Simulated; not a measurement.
The crystal is BN (P6_3/mmc).

```yaml
crystal:
  lattice:
    - [2.50399, 0.00000, 0.00000]
    - [-1.25199, 2.16852, 0.00000]
    - [0.00000, 0.00000, 6.66120]
  atoms:
    - { symbol: B, position: [0.33333, 0.66667, 0.25000] }
    - { symbol: B, position: [0.66667, 0.33333, 0.75000] }
    - { symbol: N, position: [0.33333, 0.66667, 0.75000] }
    - { symbol: N, position: [0.66667, 0.33333, 0.25000] }
```

The cell and positions come from the Crystallography Open Database and are kept as given unless a step says otherwise. PAW set soft_2, made with PBE.

Gaps computed with an electronic-structure code without a self-energy: PBE 4.25 eV and DDH-PBE0 6.27 eV. The mean ε∞ by PBE perturbation theory is 4.05.

Question: Estimate the G0W0@PBE gap with 9×9×2 mesh, 232 empty bands, screening to 200 eV, default PAW files.

About 6.06 eV: on its mesh the run moves the gap from 4.40 eV by +1.65 eV. Among the scalar-relativistic levels given, DDH-PBE0 is nearest (+0.21 eV). One-shot corrections scale roughly with one over ε∞, here 0.25. Bands and cutoff are finite, so the gap is not at the basis limit. The miss can reach some tenths of an eV and take either sign; the mesh is an error of its own. The 9×9×2 mesh is coarse for this cell (its supercell is 13 Å along the shortest edge). The RPA ε∞ on it, from the PBE start, is 2.52 and 4.53; such meshes misread the long-range screening, most where the gap is narrow.

Wall times in the study that this comes from, which may hold more runs than are used here (BN, 4 atoms, cutoff 420 eV), all on 1 × NVIDIA H100 80GB HBM3 (shared by up to 6 runs) with 2 threads of AMD EPYC 7R13 (Zen 3), shared host:

| run | level | k-mesh | empty bands | screening cutoff | frequencies | wall time |
| --- | --- | --- | --- | --- | --- | --- |
| SCF and bands | PBE | 12×12×4 | – | – | – | 5 s |
| G0W0 | PBE | 9×9×2 | 232 | 200 eV | contour deformation | 13 s |
| dielectric response | PBE | 9×9×4 | – | – | – | 14 s |
| SCF and bands | dielectric-dependent PBE0 | 6×6×2 | – | – | – | 31 s |

[Paths, hosts, dates, memory and timing lines, banners, echoed tables and standing remarks are left out of the program output.]

[Logs are printed without paths, hosts, clocks, repeated set-up lines and the standing remarks that a program may print on its own settings, such as how far it seeks lower states.]

[Runs of the session that timed out or met a known fault of the program may be left out.]

[Cells called generated may have been cut or substituted from an entry of the Crystallography Open Database or the Materials Project.]

[Hosts, paths, dates, database ids (printed as entryN), source tags and the programs' standing remarks are cut or masked in the printed files.]
